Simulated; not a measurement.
# ZnIn2S4 (Fd-3m): a many-body input that goes wrong, and its mend

What is wrong with this input for ZnIn2S4 (Fd-3m)?

Program: an electronic-structure code. Level of theory: G0W0 on LDA, plane waves, PAW. Results are calculated unless marked as measured.

## Step 1: The starting structure

It takes space group Fd-3m (No. 227, cubic). Conventional cell: a = 10.590 Å, b = 10.590 Å, c = 10.590 Å, α = 90.00°, β = 90.00°, γ = 90.00°. Nearest to Zn lie 4 S at 2.37 Å. Nearest to In lie 6 S at 2.61 Å. Nearest to S lie 1 Zn at 2.37 Å and 3 In at 2.61 Å. Farther neighbours and most contacts between anions are not listed.

Geometry: measured cell, ions relaxed with LDA. The runs that relaxed it are not among those shown. The default PAW set here is soft_2. Its files were made with PBE.

## Step 2: First try

input.yaml

```yaml
crystal:
  lattice:
    - [0.0, 5.295, 5.295]
    - [5.295, 0.0, 5.295]
    - [5.295, 5.295, 0.0]
  atoms:
    - { symbol: Zn, position: [0.5, 0.5, 0.5] }
    - { symbol: Zn, position: [0.75, 0.75, 0.75] }
    - { symbol: In, position: [0.125, 0.125, 0.125] }
    - { symbol: In, position: [0.625, 0.125, 0.125] }
    - { symbol: In, position: [0.125, 0.125, 0.625] }
    - { symbol: In, position: [0.125, 0.625, 0.125] }
    - { symbol: S, position: [0.3710358026, 0.3710358026, 0.3710358026] }
    - { symbol: S, position: [0.3631074077, 0.8789641974, 0.8789641974] }
    - { symbol: S, position: [0.3710358026, 0.3710358026, 0.8868925923] }
    - { symbol: S, position: [0.8789641974, 0.3631074077, 0.8789641974] }
    - { symbol: S, position: [0.8868925923, 0.3710358026, 0.3710358026] }
    - { symbol: S, position: [0.8789641974, 0.8789641974, 0.8789641974] }
    - { symbol: S, position: [0.3710358026, 0.8868925923, 0.3710358026] }
    - { symbol: S, position: [0.8789641974, 0.8789641974, 0.3631074077] }
kpoints:
  mp_grid: { grid: [1, 1, 1] }
hamiltonian:
  xc: lda
scf:
  occupations: { method: fixed }
gw:
  n_empty_bands: 313
  ecut_chi: 60
  qp_bands: [v4, c4]
  qp_kpoints: band_edges
  screening: { model: contour_deformation }
```

Command:

```sh
$ dft run input.yaml --threads 3 --pin off --max-ram 92160MiB --backend cuda --events-out ev --progress --plain --runs-dir out --devices 1 --max-vram 13GiB
```

Numbers of over 12 decimals in the logs are rounded to 6 here.

What it wrote:

```text
GPUs: using 1 of 1 available (devices: 1).
Engine: dft, x86_64-unknown-linux-gnu
Pseudopotentials: kind: paw
Pseudopotential: Zn, paw, valence charge 12, recommended cutoff 420 eV (normal), Zn.paw
Pseudopotential: In, paw, valence charge 13, recommended cutoff 420 eV (normal), In.paw
Pseudopotential: S, paw, valence charge 6, recommended cutoff 420 eV (normal), S.paw
Functional definition: SPW92
  exchange = slater_x
  correlation = pw_c
device memory: the entry about to start is reckoned to put 1.9 GiB on a device that reports 59.1 GiB free (of which the cap on the GPU budget leaves the run 13.0 GiB)
GPU FFT provider: cuFFT
GPU libraries: cuBLAS 13.8.2, cuFFT 12.4.0, cuSOLVER 12.3.4
Crystal: 14 atoms, lattice volume = 296.912 Å³
Basis set: ecut = 420 eV, 5817 PW (Γ)
Bands: 76, of which v1, the nominal top of the filled ones, is band 62 counted from 1 (61 counted from 0)
Symmetry: 48 space group operations
Space group: Fd-3m (ITA 227), of the structure as read, at distance tolerance 6.7e-5 Å
k-points: 1
Non-local potential: Zn, projectors of the file, l = 0: 2, l = 1: 2, l = 2: 3, l = 3: 1
Non-local potential: In, projectors of the file, l = 0: 2, l = 1: 2, l = 2: 2, l = 3: 2
Non-local potential: S, projectors of the file, l = 0: 2, l = 1: 2, l = 2: 2
PAW form: soft (Blöchl's): semilocal exchange-correlation on the pseudo side does not see the compensation charge
PAW frozen core: Zn, regenerated for the run's functional, and the local potential with it (the file was generated under x = pbe(κ = 0.804, μ = 0.219515), c = pbe(β = 0.066725))
PAW frozen core: In, regenerated for the run's functional, and the local potential with it (the file was generated under x = pbe(κ = 0.804, μ = 0.219515), c = pbe(β = 0.066725))
PAW frozen core: S, regenerated for the run's functional, and the local potential with it (the file was generated under x = pbe(κ = 0.804, μ = 0.219515), c = pbe(β = 0.066725))
PAW one-centre angular grid: Zn, 590 points (default); XC on 64 Gauss nodes
PAW one-centre angular grid: In, 590 points (default); XC on 64 Gauss nodes
PAW one-centre angular grid: S, 110 points (default); XC on 64 Gauss nodes
Initial density: superposition of atomic densities (neutral atoms: chi_scale 0, normalization atom), corrected by the library's trained network
Initial wavefunctions: pseudopotential atomic-orbital guess
GPU buffer pool allocated for 157464 grid points (all kernels)
GPU transforms: local potential and band sums: pruned to the plane-wave sphere, on 50×50×50
Functional: x = slater, c = lda
SCF iter   1: F=—  HF=-35274.158015 eV  |F-HF|=—  |Δ(HF+E_count)|=         —  Δρ=1.33e-2  dr2=9.00e-1  ethr=1.77e-3  ⟨swp⟩=5.0  Hψ=240  notcnv=0  defer=10
preconditioner: auto → Resta (q_TF=auto, 2.359 Å⁻¹)  ε∞=5.4  [insulator: Δε(μ)=1.139 eV  Ē_g=11.479 eV  n_scr=58 (ndim 8)  ℏωp=24.0 eV  f_vac=0.023  ε∞_Penn≈5.4]
SCF iter   2: F=—  HF=-35273.874197 eV  |F-HF|=—  |Δ(HF+E_count)|=   2.84e-1  Δρ=5.41e-3  dr2=1.47e-1  ethr=7.26e-4  ⟨swp⟩=2.0  Hψ=111  notcnv=0  defer=10
SCF iter   3: F=—  HF=-35273.840534 eV  |F-HF|=—  |Δ(HF+E_count)|=   3.37e-2  Δρ=3.04e-3  dr2=2.57e-2  ethr=1.19e-4  ⟨swp⟩=2.0  Hψ=111  notcnv=0  defer=10
SCF iter   4: F=—  HF=-35273.833104 eV  |F-HF|=—  |Δ(HF+E_count)|=   7.43e-3  Δρ=1.28e-3  dr2=6.61e-3  ethr=2.07e-5  ⟨swp⟩=2.0  Hψ=105  notcnv=0  defer=10
SCF iter   5: F=—  HF=-35273.832782 eV  |F-HF|=—  |Δ(HF+E_count)|=   3.22e-4  Δρ=3.71e-4  dr2=7.53e-4  ethr=5.33e-6  ⟨swp⟩=2.0  Hψ=126  notcnv=0  defer=10
SCF iter   6: F=—  HF=-35273.832928 eV  |F-HF|=—  |Δ(HF+E_count)|=   1.46e-4  Δρ=8.74e-5  dr2=3.13e-5  ethr=6.07e-7  ⟨swp⟩=3.0  Hψ=129  notcnv=0  defer=9
SCF iter   7: F=—  HF=-35273.832952 eV  |F-HF|=—  |Δ(HF+E_count)|=   2.40e-5  Δρ=2.37e-5  dr2=1.61e-6  ethr=2.52e-8  ⟨swp⟩=2.0  Hψ=93  notcnv=0  defer=9
SCF iter   8: F=-35273.832953 eV  HF=-35273.832953 eV  |F-HF|=3.66e-8  |Δ(HF+E_count)|=   7.92e-7  Δρ=5.12e-6  dr2=7.28e-8  ethr=8.06e-11  ⟨swp⟩=9.0  Hψ=293  notcnv=0
SCF 1 converged in 8 iterations: F = -35273.832953 eV  dr2 = 7.28e-8
[...]
device memory: the entry about to start is reckoned to put 2.2 GiB on a device that reports 65.0 GiB free (of which the cap on the GPU budget leaves the run 13.0 GiB)
NSCF: frozen V_eff on 1 k-points
[...]
device memory: the entry about to start is reckoned to put 1.7 GiB on a device that reports 65.1 GiB free (of which the cap on the GPU budget leaves the run 13.0 GiB)
NSCF: frozen V_eff on 1 k-points
G₀W₀ screening: q 1/1
G₀W₀ self-energy: k 1/1
device memory: the entry about to start is reckoned to put 1.4 GiB on a device that reports 65.7 GiB free (of which the cap on the GPU budget leaves the run 13.0 GiB)
NSCF: frozen V_eff on 1 k-points
device memory: the entry about to start is reckoned to put 1.4 GiB on a device that reports 65.6 GiB free (of which the cap on the GPU budget leaves the run 13.0 GiB)
NSCF: frozen V_eff on 1 k-points
device memory: the entry about to start is reckoned to put 1.4 GiB on a device that reports 65.6 GiB free (of which the cap on the GPU budget leaves the run 13.0 GiB)
NSCF: frozen V_eff on 1 k-points
device memory: the entry about to start is reckoned to put 1.4 GiB on a device that reports 65.6 GiB free (of which the cap on the GPU budget leaves the run 13.0 GiB)
NSCF: frozen V_eff on 1 k-points
SCF converged after 8 iterations
Free energy (F): -35273.832953 eV
Harris-Foulkes:  -35273.832953 eV  (|F-HF|=3.66e-8)
Internal energy: -35273.832953 eV  (E = F + TS)
E sigma→0 (E₀):  -35273.832953 eV
Fermi energy:    6.739944 eV
--- Per-component energies (eV) ---
  E_band       = -148.071372
  E_kinetic    = 2137.067890
  E_local      = -9958.024590  (includes V_loc(G=0)·N_el)
  E_nonlocal   = 2957.378497
  E_hartree    = 4008.817518
  E_xc         = -1894.539002
  E_vxc        = -1214.252544  (∫ρ·V_xc dr)
  E_paw        = -24147.403623  (= ΣΔE_a)
  E_vpaw       = -2087.869956  (= ΣTr[D̂ρ^β])
  E_aug_tail   = -0.000599  (compensation charges beyond the density's cutoff)
  E_ewald      = -8382.607051
  E_core_change = 5.478008  (= ΣΔE_core)
  E_smearing   = -0.000000  (= −TS)
  E_closure    = -0.000000  (closes the sum)
  Σ components = -35273.832953   (vs F -35273.832953, Δ=0.00e0)
--- Band table (eV) ---
  k-point 0: bands = [... 58 lower, 6.7187, 6.7399, 6.7399, 6.7399, 7.6987, 8.0928, 8.0928, 8.0928, ... 10 higher]
--- G₀W₀: contour deformation, 6 samples at zero and on the imaginary axis and 1 off it, 1 q-point, 313 empty bands' worth ---
  eigenvalues of the whole cell's RPA ε∞ on this k-mesh (on a slab, of 1 + 4πα/V) = 67.5902, 67.5902, 67.5902; static W/v taken at q = 0 is 0.014795
  gw.qp_kpoints: band_edges: 1 of 1 stored k-point solved, in 1 pass; an edge of the gap read off the rows below is read off those points alone
    ik  band        ε_KS         Σx   Σc(E_QP)       V_xc       Z   E_QP_lin       E_QP  E_QP is
     0    59      6.7187   -20.2439     3.5689   -16.7150  0.7166     6.7586     6.7587  root
     0    60      6.7399   -19.6008     3.4929   -16.1829  0.7150     6.8147     6.8150  root
     0    61      6.7399   -19.6008     3.4929   -16.1829  0.7150     6.8147     6.8150  root
     0    62      6.7399   -19.6008     3.4929   -16.1829  0.7150     6.8147     6.8150  root
     0    63      7.6987   -10.0664    -4.9678   -15.9139  0.7589     8.6044     8.5783  root
     0    64      8.0928    -9.0346    -4.3493   -13.8451  0.7586     8.5602     8.5541  root
     0    65      8.0928    -9.0346    -4.3493   -13.8451  0.7586     8.5602     8.5541  root
     0    66      8.0928    -9.0346    -4.3493   -13.8451  0.7586     8.5602     8.5541  root
```

Wall time 5.8 s (1 × NVIDIA H100 80GB HBM3 (shared by 6 runs) with 3 threads of AMD EPYC 7R13 (Zen 3), shared host); peak memory 1.1 GiB; 4.7 s of CPU time.

The column dr2 measures how far the density is from self-consistency, as an energy; F and HF (Harris–Foulkes) agree once it is small.

**Diagnosis.**

The run ended normally, though the input holds a fault or crude settings.

The fault: one k-point. One point can't sample the density or the screening of a small cell, and the band edges may lie elsewhere in the zone.

It printed a gap of 1.74 eV, which is an artefact of the settings.

## Step 3: A better input

G0W0 replaces the xc potential by the self-energy, built once from these orbitals. Only a window of levels is corrected, while the sums run over the empty bands that the input names.

Changes to input.yaml since step 2:

```diff
@@ -21,3 +21,3 @@
 kpoints:
-  mp_grid: { grid: [1, 1, 1] }
+  mp_grid: { grid: [2, 2, 2] }
 hamiltonian:
@@ -27,4 +27,4 @@
 gw:
-  n_empty_bands: 313
-  ecut_chi: 60
+  n_empty_bands: 464
+  ecut_chi: 78
   qp_bands: [v4, c4]
```

What it wrote:

```text
GPUs: using 1 of 1 available (devices: 1).
[...]
GPU FFT provider: cuFFT
GPU libraries: cuBLAS 13.8.2, cuFFT 12.4.0, cuSOLVER 12.3.4
Crystal: 14 atoms, lattice volume = 296.912 Å³
Basis set: ecut = 420 eV, 5817 PW (Γ)
Bands: 76, of which v1, the nominal top of the filled ones, is band 62 counted from 1 (61 counted from 0)
[... 1 set-up line as in the run before ...]
[...]
k-points: 3 of 8
[...]
GPU buffer pool allocated for 157464 grid points (all kernels)
[...]
SCF iter   1: F=—  HF=-35285.963482 eV  |F-HF|=—  |Δ(HF+E_count)|=         —  Δρ=7.25e-3  dr2=1.11e-1  ethr=1.77e-3  ⟨swp⟩=4.7  Hψ=743  notcnv=0  defer=31
[...]
SCF iter   8: F=-35285.924213 eV  HF=-35285.924213 eV  |F-HF|=6.40e-10  |Δ(HF+E_count)|=   2.97e-8  Δρ=1.19e-6  dr2=6.97e-9  ethr=8.06e-11  ⟨swp⟩=10.3  Hψ=836  notcnv=0
SCF 1 converged in 8 iterations: F = -35285.924213 eV  dr2 = 6.97e-9
[...]
0    59      6.3725   -19.5638     2.5153   -16.8360  0.7354     6.1588     6.1600  root
     0    60      6.3858   -18.9178     2.4688   -16.2531  0.7347     6.1890     6.1900  root
     0    61      6.3858   -18.9178     2.4688   -16.2531  0.7347     6.1890     6.1900  root
     0    62      6.3858   -18.9178     2.4688   -16.2531  0.7347     6.1890     6.1900  root
     0    63      7.5790   -11.1018    -3.9388   -15.8650  0.7743     8.4262     8.4034  root
     0    64      7.9954    -9.8867    -3.5287   -13.9809  0.7736     8.5692     8.5608  root
     0    65      7.9954    -9.8867    -3.5287   -13.9809  0.7736     8.5692     8.5608  root
     0    66      7.9954    -9.8867    -3.5287   -13.9809  0.7736     8.5692     8.5608  root
[...]
2    63      9.6015   -10.9593    -4.0200   -15.7304  0.7604    10.3728    10.3526  root
     2    64      9.6015   -10.9593    -4.0200   -15.7304  0.7604    10.3728    10.3526  root
     2    65      9.9439   -10.9879    -4.0777   -15.8316  0.7542    10.7318    10.7098  root
     2    66      9.9439   -10.9879    -4.0777   -15.8316  0.7542    10.7318    10.7098  root
[key lines of the parts left out:]
SCF converged after 8 iterations
Free energy (F): -35285.924213 eV
Fermi energy:    6.455378 eV
```

The job ended after 17 s (1 × NVIDIA H100 80GB HBM3 (shared by 6 runs) with 3 threads; peak memory 1.5 GiB; 9.8 s of CPU time).

Numbers from this step:

```yaml
bands_summed: 526
rpa_eps_infinity_on_this_mesh_eigenvalues: 13.08, 13.08, 13.08
plane_waves_in_the_screening_matrix: 459
q_points_in_the_mesh: 8
g0w0_gap_on_the_mesh: 2.150 eV
k_of_the_valence_top: 0, 0, -0.5
k_of_the_conduction_bottom: 0, 0, 0
starting_gap_on_the_mesh: 1.124 eV
z_at_the_valence_top: 0.7371
z_at_the_conduction_bottom: 0.7743
least_direct_g0w0_gap_on_the_computed_points: 2.213 eV
```

The gap on the mesh goes from 1.12 eV to 2.15 eV, a correction of +1.03 eV. Between the two edge states, bare exchange in place of the xc potential would open the gap by 7.44 eV, and correlation takes back 6.41 eV.

## Step 4: Summary of results

```
first try  : converged after 5.8 s
better run : G0W0 gap on the mesh 2.15 eV (2×2×2 mesh, 464 empty bands, screening to 78 eV)
```

In words: The second run differs in: mesh, empty bands and screening cutoff (eV). Bands and cutoff are finite, so the gap is not at the basis limit. The miss can reach some tenths of an eV and take either sign; the mesh is an error of its own. The 2×2×2 mesh is coarse for this cell (its supercell is 15 Å along the shortest edge). The RPA ε∞ on it, from the LDA start, is 13.08; such meshes misread the long-range screening, most where the gap is narrow. The many-body steps are scalar-relativistic: spin-orbit coupling is not in them.

[Paths, hosts, dates, memory and timing lines, banners, echoed tables and standing remarks are left out of the program output.]

[Logs are printed without paths, hosts, clocks, repeated set-up lines and the standing remarks that a program may print on its own settings, such as how far it seeks lower states.]

[Runs of the session that timed out or met a known fault of the program may be left out.]

[Cells called generated may have been cut or substituted from an entry of the Crystallography Open Database or the Materials Project.]

[Hosts, paths, dates, database ids (printed as entryN), source tags and the programs' standing remarks are cut or masked in the printed files.]
